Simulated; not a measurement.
**Collinear magnetic orders of CoCu2SnSe4**

Does CoCu2SnSe4 prefer parallel or opposed moments?

Calculated with an electronic-structure code; PBE with U = 2.1 eV on Co d and U = 3.6 eV on Cu d; plane-wave spin-polarised DFT, collinear, default PAW files, self-consistent single point.

Most raw output is cut from this account.

**1. Starting point**

It takes space group I-4 (No. 82, tetragonal). Conventional cell: a = 5.709 Å, b = 5.709 Å, c = 11.424 Å, α = 90.00°, β = 90.00°, γ = 90.00°. Nearest to Co lie 4 Se at 2.40 Å. Nearest to Cu lie 4 Se at 2.44 Å. Nearest to Cu lie 4 Se at 2.42 Å. Sn has 4 Se at 2.65 Å nearest. Se has 1 Co at 2.40 Å and 2 Cu at 2.42 to 2.44 Å and 1 Sn at 2.65 Å nearest. Farther neighbours and most contacts between anions are not listed.

**2. Run 1 (ferro +++)**

The first start has every moment pointing the same way.

Contents of input.yaml:

```yaml
crystal:
  lattice:
    - [-2.854531, 2.854531, 5.712157]
    - [2.854531, -2.854531, 5.712157]
    - [2.854531, 2.854531, -5.712157]
  atoms:
    - { symbol: Co, position: [0.5, 0.5, 0.0], spin: 3.0 }
    - { symbol: Cu, position: [0.0, 0.0, 0.0], spin: 1.0 }
    - { symbol: Cu, position: [0.75, 0.25, 0.5], spin: 1.0 }
    - { symbol: Sn, position: [0.25, 0.75, 0.5] }
    - { symbol: Se, position: [0.119166, 0.154417, 0.505264] }
    - { symbol: Se, position: [0.845583, 0.350847, 0.964749] }
    - { symbol: Se, position: [0.649153, 0.613902, 0.494736] }
    - { symbol: Se, position: [0.386098, 0.880834, 0.035251] }
magnetization:
  spin_polarized: true
kpoints:
  mp_grid: { grid: [6, 6, 6] }
hamiltonian:
  xc: pbe
  hubbard:
    sites:
      - { species: Co, l: d, u_eff: 2.1 }
      - { species: Cu, l: d, u_eff: 3.6 }
    projectors: ortho-atomic
scf:
  occupations: { method: fermi_dirac, width: 0.02 }
checkpoint:
  write: ground.run
  compress: false
  write_wavefunctions: false
  write_every: 100000
```

The run is started by

```console
> dft run input.yaml --threads 4 --pin off --max-ram 8192MiB --backend cpu --events-out ev --progress --plain --runs-dir out
```

Run time: 66 s. Hardware: 4 threads of Arm Neoverse V2, shared host; peak memory 1.3 GiB.

Site moment by atom:

```csv
atom,site moment (μB)
Co1,2.27
Cu2,0.04
Cu3,0.04
Sn4,0.01
Se5,0.06
Se6,0.06
Se7,0.06
Se8,0.06
```

The run ends ferromagnetic, with moments up to 2.27 μB; some typed moments fell under 0.15 μB.

**3. Order 2, typed as ferri +−−**

Now an order with opposed moments, at the same cutoff and smearing.

To compare like with like, the orbital state of the lowest run so far is carried over.

Contents of input.yaml:

```yaml
crystal:
  lattice:
    - [-2.854531, 2.854531, 5.712157]
    - [2.854531, -2.854531, 5.712157]
    - [2.854531, 2.854531, -5.712157]
  atoms:
    - { symbol: Co, position: [0.5, 0.5, 0.0], spin: 3.0 }
    - { symbol: Cu, position: [0.0, 0.0, 0.0], spin: -1.0 }
    - { symbol: Cu, position: [0.75, 0.25, 0.5], spin: -1.0 }
    - { symbol: Sn, position: [0.25, 0.75, 0.5] }
    - { symbol: Se, position: [0.119166, 0.154417, 0.505264] }
    - { symbol: Se, position: [0.845583, 0.350847, 0.964749] }
    - { symbol: Se, position: [0.649153, 0.613902, 0.494736] }
    - { symbol: Se, position: [0.386098, 0.880834, 0.035251] }
magnetization:
  spin_polarized: true
kpoints:
  mp_grid: { grid: [6, 6, 6] }
hamiltonian:
  xc: pbe
  hubbard:
    occupation_matrices:
      a0_more:
        matrix:
          - [0.9898, 0.0, 0.0, 0.0, 0.0]
          - [0.0, 0.9889, 0.0, 0.0, 0.0]
          - [0.0, 0.0, 0.9889, 0.0, 0.0]
          - [0.0, 0.0, 0.0, 0.9827, 0.0057]
          - [0.0, 0.0, 0.0, 0.0057, 0.987]
      a0_less:
        matrix:
          - [0.977, 0.0, 0.0, 0.0, 0.0]
          - [0.0, 0.2265, 0.0, 0.0, 0.0]
          - [0.0, 0.0, 0.2265, 0.0, 0.0]
          - [0.0, 0.0, 0.0, 0.9544, -0.0556]
          - [0.0, 0.0, 0.0, -0.0556, 0.2545]
      a1_more:
        matrix:
          - [0.9932, 0.0, 0.0, 0.0, 0.0]
          - [0.0, 0.9883, 0.0, 0.0, 0.0]
          - [0.0, 0.0, 0.9883, 0.0, 0.0]
          - [0.0, 0.0, 0.0, 0.9871, -0.0055]
          - [0.0, 0.0, 0.0, -0.0055, 0.9857]
      a1_less:
        matrix:
          - [0.9902, 0.0, 0.0, 0.0, 0.0]
          - [0.0, 0.9789, 0.0, 0.0, 0.0]
          - [0.0, 0.0, 0.9789, 0.0, 0.0]
          - [0.0, 0.0, 0.0, 0.9868, -0.0049]
          - [0.0, 0.0, 0.0, -0.0049, 0.9821]
      a2_more:
        matrix:
          - [0.9853, 0.0, 0.0, 0.0, 0.0]
          - [0.0, 0.9852, 0.0, 0.0, 0.0]
          - [0.0, 0.0, 0.9852, 0.0, 0.0]
          - [0.0, 0.0, 0.0, 0.9953, -0.0001]
          - [0.0, 0.0, 0.0, -0.0001, 0.9885]
      a2_less:
        matrix:
          - [0.9845, 0.0, 0.0, 0.0, 0.0]
          - [0.0, 0.9783, 0.0, 0.0, 0.0]
          - [0.0, 0.0, 0.9783, 0.0, 0.0]
          - [0.0, 0.0, 0.0, 0.9927, 0.0016]
          - [0.0, 0.0, 0.0, 0.0016, 0.9811]
    sites:
      - { site: 0, l: d, u_eff: 2.1, starting_ns: [{ spin: up, occupation_matrix: a0_more }, { spin: down, occupation_matrix: a0_less }] }
      - { site: 1, l: d, u_eff: 3.6, starting_ns: [{ spin: up, occupation_matrix: a1_less }, { spin: down, occupation_matrix: a1_more }] }
      - { site: 2, l: d, u_eff: 3.6, starting_ns: [{ spin: up, occupation_matrix: a2_less }, { spin: down, occupation_matrix: a2_more }] }
    projectors: ortho-atomic
scf:
  occupations: { method: fermi_dirac, width: 0.02 }
  lower_state_search: "off"
checkpoint:
  write: ground.run
  compress: false
  write_wavefunctions: false
  write_every: 100000
```

Elapsed: 44 s, on 4 threads; peak memory 1.3 GiB.

Site moment by atom:

```csv
atom,site moment (μB)
Co1,2.27
Cu2,0.04
Cu3,0.04
Sn4,0.01
Se5,0.06
Se6,0.06
Se7,0.06
Se8,0.06
```

The run ends ferromagnetic, with moments up to 2.27 μB; some typed moments fell under 0.15 μB.

**4. Start 3: antiferro q=(0,0,1/2) +−−++−**

Wavevectors q are in fractions of the reciprocal vectors of the first cell as typed.

The shells start from the occupation matrices of the lowest run so far, in the hope that the orders share one orbital state.

This order needs a doubled cell of 16 atoms.

input.yaml: that of step 3 with these lines changed.

```diff
@@ -4,12 +4,20 @@
     - [2.854531, -2.854531, 5.712157]
-    - [2.854531, 2.854531, -5.712157]
+    - [5.709062, 5.709062, -11.424314]
   atoms:
     - { symbol: Co, position: [0.5, 0.5, 0.0], spin: 3.0 }
+    - { symbol: Co, position: [0.5, 0.5, 0.5], spin: -3.0 }
     - { symbol: Cu, position: [0.0, 0.0, 0.0], spin: -1.0 }
-    - { symbol: Cu, position: [0.75, 0.25, 0.5], spin: -1.0 }
-    - { symbol: Sn, position: [0.25, 0.75, 0.5] }
-    - { symbol: Se, position: [0.119166, 0.154417, 0.505264] }
-    - { symbol: Se, position: [0.845583, 0.350847, 0.964749] }
-    - { symbol: Se, position: [0.649153, 0.613902, 0.494736] }
-    - { symbol: Se, position: [0.386098, 0.880834, 0.035251] }
+    - { symbol: Cu, position: [0.0, 0.0, 0.5], spin: 1.0 }
+    - { symbol: Cu, position: [0.75, 0.25, 0.25], spin: 1.0 }
+    - { symbol: Cu, position: [0.75, 0.25, 0.75], spin: -1.0 }
+    - { symbol: Sn, position: [0.25, 0.75, 0.25] }
+    - { symbol: Sn, position: [0.25, 0.75, 0.75] }
+    - { symbol: Se, position: [0.119166, 0.154417, 0.252632] }
+    - { symbol: Se, position: [0.119166, 0.154417, 0.752632] }
+    - { symbol: Se, position: [0.845583, 0.350847, 0.4823745] }
+    - { symbol: Se, position: [0.845583, 0.350847, 0.9823745] }
+    - { symbol: Se, position: [0.649153, 0.613902, 0.247368] }
+    - { symbol: Se, position: [0.649153, 0.613902, 0.747368] }
+    - { symbol: Se, position: [0.386098, 0.880834, 0.0176255] }
+    - { symbol: Se, position: [0.386098, 0.880834, 0.5176255] }
 magnetization:
@@ -17,3 +25,3 @@
 kpoints:
-  mp_grid: { grid: [6, 6, 6] }
+  mp_grid: { grid: [6, 6, 3] }
 hamiltonian:
@@ -66,4 +74,7 @@
       - { site: 0, l: d, u_eff: 2.1, starting_ns: [{ spin: up, occupation_matrix: a0_more }, { spin: down, occupation_matrix: a0_less }] }
-      - { site: 1, l: d, u_eff: 3.6, starting_ns: [{ spin: up, occupation_matrix: a1_less }, { spin: down, occupation_matrix: a1_more }] }
-      - { site: 2, l: d, u_eff: 3.6, starting_ns: [{ spin: up, occupation_matrix: a2_less }, { spin: down, occupation_matrix: a2_more }] }
+      - { site: 1, l: d, u_eff: 2.1, starting_ns: [{ spin: up, occupation_matrix: a0_less }, { spin: down, occupation_matrix: a0_more }] }
+      - { site: 2, l: d, u_eff: 3.6, starting_ns: [{ spin: up, occupation_matrix: a1_less }, { spin: down, occupation_matrix: a1_more }] }
+      - { site: 3, l: d, u_eff: 3.6, starting_ns: [{ spin: up, occupation_matrix: a1_more }, { spin: down, occupation_matrix: a1_less }] }
+      - { site: 4, l: d, u_eff: 3.6, starting_ns: [{ spin: up, occupation_matrix: a2_more }, { spin: down, occupation_matrix: a2_less }] }
+      - { site: 5, l: d, u_eff: 3.6, starting_ns: [{ spin: up, occupation_matrix: a2_less }, { spin: down, occupation_matrix: a2_more }] }
     projectors: ortho-atomic
```

It took 3.9 min on 4 threads; peak memory 4.9 GiB.

Site moment by atom:

| atom | site moment (μB) |
| --- | --- |
| Co1 | 2.25 |
| Co2 | -2.25 |
| Cu3 | -0.01 |
| Cu4 | 0.01 |
| Cu5 | 0.00 |
| Cu6 | 0.00 |
| Sn7 | 0.00 |
| Sn8 | 0.00 |
| Se9 | -0.05 |
| Se10 | 0.05 |
| Se11 | -0.03 |
| Se12 | 0.03 |
| Se13 | 0.05 |
| Se14 | -0.05 |
| Se15 | 0.03 |
| Se16 | -0.03 |

The run ends antiferromagnetic, with moments up to 2.25 μB; some typed moments fell under 0.15 μB, 2.08 meV an atom below the first run in free energy.

**5. Order 4, typed as antiferro q=(1/2,1/2,1/2) +−+−+−**

A self-consistent run from these starting moments shows which magnetic state they lead to.

To compare like with like, the orbital state of the lowest run so far is carried over.

This order needs a doubled cell of 16 atoms.

This run holds the same structure in another cell (a 6.995 → 13.989 Å, b 6.995 → 11.424 Å, c 13.989 → 5.709 Å, α 131.8 → 90.0°, β 131.8 → 65.9°, γ 70.5 → 35.2°).

Contents of input.yaml:

```yaml
crystal:
  lattice:
    - [-5.709062, 5.709062, 11.424314]
    - [0.0, 0.0, 11.424314]
    - [0.0, 5.709062, 0.0]
  atoms:
    - { symbol: Co, position: [0.0, 0.5, 0.0], spin: 3.0 }
    - { symbol: Co, position: [0.5, 0.5, 0.0], spin: -3.0 }
    - { symbol: Cu, position: [0.0, 0.0, 0.0], spin: 1.0 }
    - { symbol: Cu, position: [0.5, 0.0, 0.0], spin: -1.0 }
    - { symbol: Cu, position: [0.0, 0.25, 0.5], spin: 1.0 }
    - { symbol: Cu, position: [0.5, 0.25, 0.5], spin: -1.0 }
    - { symbol: Sn, position: [0.5, 0.75, 0.5] }
    - { symbol: Sn, position: [0.0, 0.75, 0.5] }
    - { symbol: Se, position: [0.7297425, 0.154417, 0.505264] }
    - { symbol: Se, position: [0.2297425, 0.154417, 0.505264] }
    - { symbol: Se, position: [0.7649935, 0.350847, 0.964749] }
    - { symbol: Se, position: [0.2649935, 0.350847, 0.964749] }
    - { symbol: Se, position: [0.7702575, 0.613902, 0.494736] }
    - { symbol: Se, position: [0.2702575, 0.613902, 0.494736] }
    - { symbol: Se, position: [0.7350065, 0.880834, 0.035251] }
    - { symbol: Se, position: [0.2350065, 0.880834, 0.035251] }
magnetization:
  spin_polarized: true
kpoints:
  mp_grid: { grid: [3, 6, 6] }
hamiltonian:
  xc: pbe
  hubbard:
    occupation_matrices:
      a0_more:
        matrix:
          - [0.9893, 0.0, 0.0, 0.0, -0.0002]
          - [0.0, 0.9885, -0.0001, 0.0, 0.0]
          - [0.0, -0.0001, 0.9884, 0.0, 0.0]
          - [0.0, 0.0, 0.0, 0.9821, 0.006]
          - [-0.0002, 0.0, 0.0, 0.006, 0.9861]
      a0_less:
        matrix:
          - [0.9772, 0.0001, 0.0, -0.0004, -0.0018]
          - [0.0001, 0.2284, 0.0036, 0.0, 0.0]
          - [0.0, 0.0036, 0.2292, 0.0, 0.0]
          - [-0.0004, 0.0, 0.0, 0.9551, -0.0507]
          - [-0.0018, 0.0, 0.0, -0.0507, 0.2608]
      a1_more:
        matrix:
          - [0.9918, 0.0, 0.0, 0.0, -0.0011]
          - [0.0, 0.9842, 0.0039, 0.0, 0.0]
          - [0.0, 0.0039, 0.9839, 0.0, 0.0]
          - [0.0, 0.0, 0.0, 0.9871, -0.0049]
          - [-0.0011, 0.0, 0.0, -0.0049, 0.9849]
      a1_less:
        matrix:
          - [0.9914, 0.0, 0.0, -0.0001, 0.0008]
          - [0.0, 0.9832, -0.0039, 0.0, 0.0]
          - [0.0, -0.0039, 0.9832, 0.0, 0.0]
          - [-0.0001, 0.0, 0.0, 0.9868, -0.0055]
          - [0.0008, 0.0, 0.0, -0.0055, 0.9825]
      a2_more:
        matrix:
          - [0.9848, -0.0002, -0.0001, 0.0, -0.0001]
          - [-0.0002, 0.9819, -0.0003, -0.0013, 0.0021]
          - [-0.0001, -0.0003, 0.9816, 0.0004, -0.002]
          - [0.0, -0.0013, 0.0004, 0.994, 0.0009]
          - [-0.0001, 0.0021, -0.002, 0.0009, 0.9844]
      a2_less:
        matrix:
          - [0.9848, 0.0002, 0.0001, 0.0, -0.0001]
          - [0.0002, 0.9819, -0.0003, 0.0013, -0.0021]
          - [0.0001, -0.0003, 0.9816, -0.0004, 0.002]
          - [0.0, 0.0013, -0.0004, 0.994, 0.0009]
          - [-0.0001, -0.0021, 0.002, 0.0009, 0.9844]
    sites:
      - { site: 0, l: d, u_eff: 2.1, starting_ns: [{ spin: up, occupation_matrix: a0_more }, { spin: down, occupation_matrix: a0_less }] }
      - { site: 1, l: d, u_eff: 2.1, starting_ns: [{ spin: up, occupation_matrix: a0_less }, { spin: down, occupation_matrix: a0_more }] }
      - { site: 2, l: d, u_eff: 3.6, starting_ns: [{ spin: up, occupation_matrix: a1_more }, { spin: down, occupation_matrix: a1_less }] }
      - { site: 3, l: d, u_eff: 3.6, starting_ns: [{ spin: up, occupation_matrix: a1_less }, { spin: down, occupation_matrix: a1_more }] }
      - { site: 4, l: d, u_eff: 3.6, starting_ns: [{ spin: up, occupation_matrix: a2_more }, { spin: down, occupation_matrix: a2_less }] }
      - { site: 5, l: d, u_eff: 3.6, starting_ns: [{ spin: up, occupation_matrix: a2_less }, { spin: down, occupation_matrix: a2_more }] }
    projectors: ortho-atomic
scf:
  occupations: { method: fermi_dirac, width: 0.02 }
  lower_state_search: "off"
checkpoint:
  write: ground.run
  compress: false
  write_wavefunctions: false
  write_every: 100000
```

Run time: 4.1 min. Hardware: 4 threads; peak memory 4.9 GiB.

The run ends antiferromagnetic, with moments up to 2.24 μB; some typed moments fell under 0.15 μB, 3.81 meV an atom below the first run in free energy.

**6. Run 5 (antiferro q=(0,1/2,0) +−+−−+)**

The density is converged from the given moments; the state reached depends on that start.

The shells start from the occupation matrices of the lowest run so far, in the hope that the orders share one orbital state.

The cell is doubled to 16 atoms to hold this order.

This run holds the same structure in another cell (a 13.989 → 6.995 Å, b 11.424 → 13.989 Å, c 5.709 → 6.995 Å, α 90.0 → 131.8°, β 65.9 → 131.8°, γ 35.2 → 70.5°).

Contents of input.yaml:

```yaml
crystal:
  lattice:
    - [-2.854531, 2.854531, 5.712157]
    - [5.709062, -5.709062, 11.424314]
    - [2.854531, 2.854531, -5.712157]
  atoms:
    - { symbol: Co, position: [0.5, 0.25, 0.0], spin: 3.0 }
    - { symbol: Co, position: [0.5, 0.75, 0.0], spin: -3.0 }
    - { symbol: Cu, position: [0.0, 0.0, 0.0], spin: 1.0 }
    - { symbol: Cu, position: [0.0, 0.5, 0.0], spin: -1.0 }
    - { symbol: Cu, position: [0.75, 0.125, 0.5], spin: -1.0 }
    - { symbol: Cu, position: [0.75, 0.625, 0.5], spin: 1.0 }
    - { symbol: Sn, position: [0.25, 0.375, 0.5] }
    - { symbol: Sn, position: [0.25, 0.875, 0.5] }
    - { symbol: Se, position: [0.119166, 0.0772085, 0.505264] }
    - { symbol: Se, position: [0.119166, 0.5772085, 0.505264] }
    - { symbol: Se, position: [0.845583, 0.1754235, 0.964749] }
    - { symbol: Se, position: [0.845583, 0.6754235, 0.964749] }
    - { symbol: Se, position: [0.649153, 0.306951, 0.494736] }
    - { symbol: Se, position: [0.649153, 0.806951, 0.494736] }
    - { symbol: Se, position: [0.386098, 0.440417, 0.035251] }
    - { symbol: Se, position: [0.386098, 0.940417, 0.035251] }
magnetization:
  spin_polarized: true
kpoints:
  mp_grid: { grid: [6, 3, 6] }
hamiltonian:
  xc: pbe
  hubbard:
    occupation_matrices:
      a0_more:
        matrix:
          - [0.9886, 0.0, 0.0, 0.0, 0.0]
          - [0.0, 0.9881, 0.0, 0.0, 0.0]
          - [0.0, 0.0, 0.9881, 0.0, 0.0]
          - [0.0, 0.0, 0.0, 0.9816, 0.0064]
          - [0.0, 0.0, 0.0, 0.0064, 0.9853]
      a0_less:
        matrix:
          - [0.978, 0.0, 0.0, 0.0, 0.0]
          - [0.0, 0.2301, 0.0, 0.0, 0.0]
          - [0.0, 0.0, 0.2301, 0.0, 0.0]
          - [0.0, 0.0, 0.0, 0.9569, -0.041]
          - [0.0, 0.0, 0.0, -0.041, 0.2652]
      a1_more:
        matrix:
          - [0.9928, 0.0, 0.0, 0.0, 0.0]
          - [0.0, 0.9871, 0.0, 0.0, 0.0]
          - [0.0, 0.0, 0.9871, 0.0, 0.0]
          - [0.0, 0.0, 0.0, 0.9869, -0.0059]
          - [0.0, 0.0, 0.0, -0.0059, 0.9825]
      a1_less:
        matrix:
          - [0.9907, 0.0, 0.0, 0.0, 0.0]
          - [0.0, 0.98, 0.0, 0.0, 0.0]
          - [0.0, 0.0, 0.98, 0.0, 0.0]
          - [0.0, 0.0, 0.0, 0.9872, -0.0044]
          - [0.0, 0.0, 0.0, -0.0044, 0.9844]
      a2_more:
        matrix:
          - [0.9849, 0.0, 0.0, 0.0003, 0.0006]
          - [0.0, 0.9794, -0.001, 0.0, 0.0]
          - [0.0, -0.001, 0.9841, 0.0, 0.0]
          - [0.0003, 0.0, 0.0, 0.994, 0.0009]
          - [0.0006, 0.0, 0.0, 0.0009, 0.9841]
      a2_less:
        matrix:
          - [0.9849, 0.0, 0.0, -0.0003, -0.0006]
          - [0.0, 0.9841, 0.001, 0.0, 0.0]
          - [0.0, 0.001, 0.9794, 0.0, 0.0]
          - [-0.0003, 0.0, 0.0, 0.994, 0.0009]
          - [-0.0006, 0.0, 0.0, 0.0009, 0.9841]
    sites:
      - { site: 0, l: d, u_eff: 2.1, starting_ns: [{ spin: up, occupation_matrix: a0_more }, { spin: down, occupation_matrix: a0_less }] }
      - { site: 1, l: d, u_eff: 2.1, starting_ns: [{ spin: up, occupation_matrix: a0_less }, { spin: down, occupation_matrix: a0_more }] }
      - { site: 2, l: d, u_eff: 3.6, starting_ns: [{ spin: up, occupation_matrix: a1_more }, { spin: down, occupation_matrix: a1_less }] }
      - { site: 3, l: d, u_eff: 3.6, starting_ns: [{ spin: up, occupation_matrix: a1_less }, { spin: down, occupation_matrix: a1_more }] }
      - { site: 4, l: d, u_eff: 3.6, starting_ns: [{ spin: up, occupation_matrix: a2_less }, { spin: down, occupation_matrix: a2_more }] }
      - { site: 5, l: d, u_eff: 3.6, starting_ns: [{ spin: up, occupation_matrix: a2_more }, { spin: down, occupation_matrix: a2_less }] }
    projectors: ortho-atomic
scf:
  occupations: { method: fermi_dirac, width: 0.02 }
  lower_state_search: "off"
checkpoint:
  write: ground.run
  compress: false
  write_wavefunctions: false
  write_every: 100000
```

It took 4.7 min on 4 threads; peak memory 4.9 GiB.

The run ends antiferromagnetic, with moments up to 2.24 μB; some typed moments fell under 0.15 μB, 4.75 meV an atom below the first run in free energy.

(Part 1 of 2 ends here.)

[Logs and program files are shortened in this print: banners, set-up blocks, solver, clock and traceback lines can be left out without a mark of their own.]

[Logs are printed without paths, hosts, clocks, repeated set-up lines and the standing remarks that a program may print on its own settings, such as how far it seeks lower states.]

[Hosts, paths, dates, database ids (printed as entryN), source tags and the programs' standing remarks are cut or masked in the printed files.]

[Where a cell is said to come from a database of computed structures, the database is the Materials Project.]
